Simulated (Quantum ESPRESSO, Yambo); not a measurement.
Related calculations, starting from WS2 (Tungstenite).

```
W S
1.0
     3.15320    0.00000    0.00000
    -1.57660    2.73075    0.00000
     0.00000    0.00000   12.32300
W S
2 4
Cartesian
  0.0000 1.8205 3.0808
  1.5766 0.9103 9.2423
  0.0000 1.8205 7.6711
  1.5766 0.9103 1.5096
  0.0000 1.8205 10.8134
  1.5766 0.9103 4.6519
```

The cell and positions come from the Crystallography Open Database and are kept as given unless a step says otherwise. Spin-orbit coupling is left out unless a run names it.

G0W0 on PBE (6×6×2 mesh, Godby-Needs plasmon pole) with the screening cutoff raised and the other setting held. Program: Yambo 5.3.0.

```tsv
run	1000 × cutoff^(−3/2) (eV^(−3/2))	G0W0 gap (eV)
137 bands, screening to 204.1 eV	0.343	1.367
137 bands, screening to 163.3 eV	0.4792	1.361
137 bands, screening to 54.4 eV	2.492	1.234
```

Question: Fit the values against 1000 × cutoff^(−3/2) by a straight line and predict the withheld run, 137 bands, screening to 81.6 eV (1000 × cutoff^(−3/2) = 1.357). How good is the prediction?

Least squares: the means are x = 1.105 and y = 1.321 eV; Σ(x − x̄)(y − ȳ) = -0.1813 and Σ(x − x̄)² = 2.897, so the slope is -0.06258.

G0W0: 1.390 −0.0626 x eV, with an r.m.s. residual of 0.001 eV. It predicts 1.305 eV; the run gave 1.312 eV, a miss of +0.007 eV, 5 % of the range of the series. The prediction is good.

An intercept here is a limit in this one setting alone. Bands and cutoff are coupled, so one setting never gives the basis limit.

Limits: not at the basis limit; no spin-orbit coupling; coarse k mesh.

Wall times in the study that this comes from, which may hold more runs than are used here (PBE, WS2, 6 atoms, k-mesh 6×6×2, cutoff 62 Ry), on shared hosts:

| program | run | bands | screening cutoff | frequencies | hardware | wall time |
| --- | --- | --- | --- | --- | --- | --- |
| Quantum ESPRESSO's pw.x | SCF | – | – | – | 8 MPI ranks of Arm Neoverse V2 | 10 s |
| Quantum ESPRESSO's pw.x | states at fixed density | 468 | – | – | 8 MPI ranks of Arm Neoverse V2 | 2.2 min |

Each time is that of one step. Some steps read the files of earlier runs, which need not all be listed here.

[Paths, hosts, dates, memory and timing lines, banners, echoed tables and standing remarks are left out of the program output.]

[Logs are printed without paths, hosts, clocks, repeated set-up lines and the standing remarks that a program may print on its own settings, such as how far it seeks lower states.]

[Runs of the session that timed out or met a known fault of the program may be left out.]

[Hosts, paths, dates, database ids (printed as entryN), source tags and the programs' standing remarks are cut or masked in the printed files.]

[This study's Quantum ESPRESSO runs used version 7.5.]
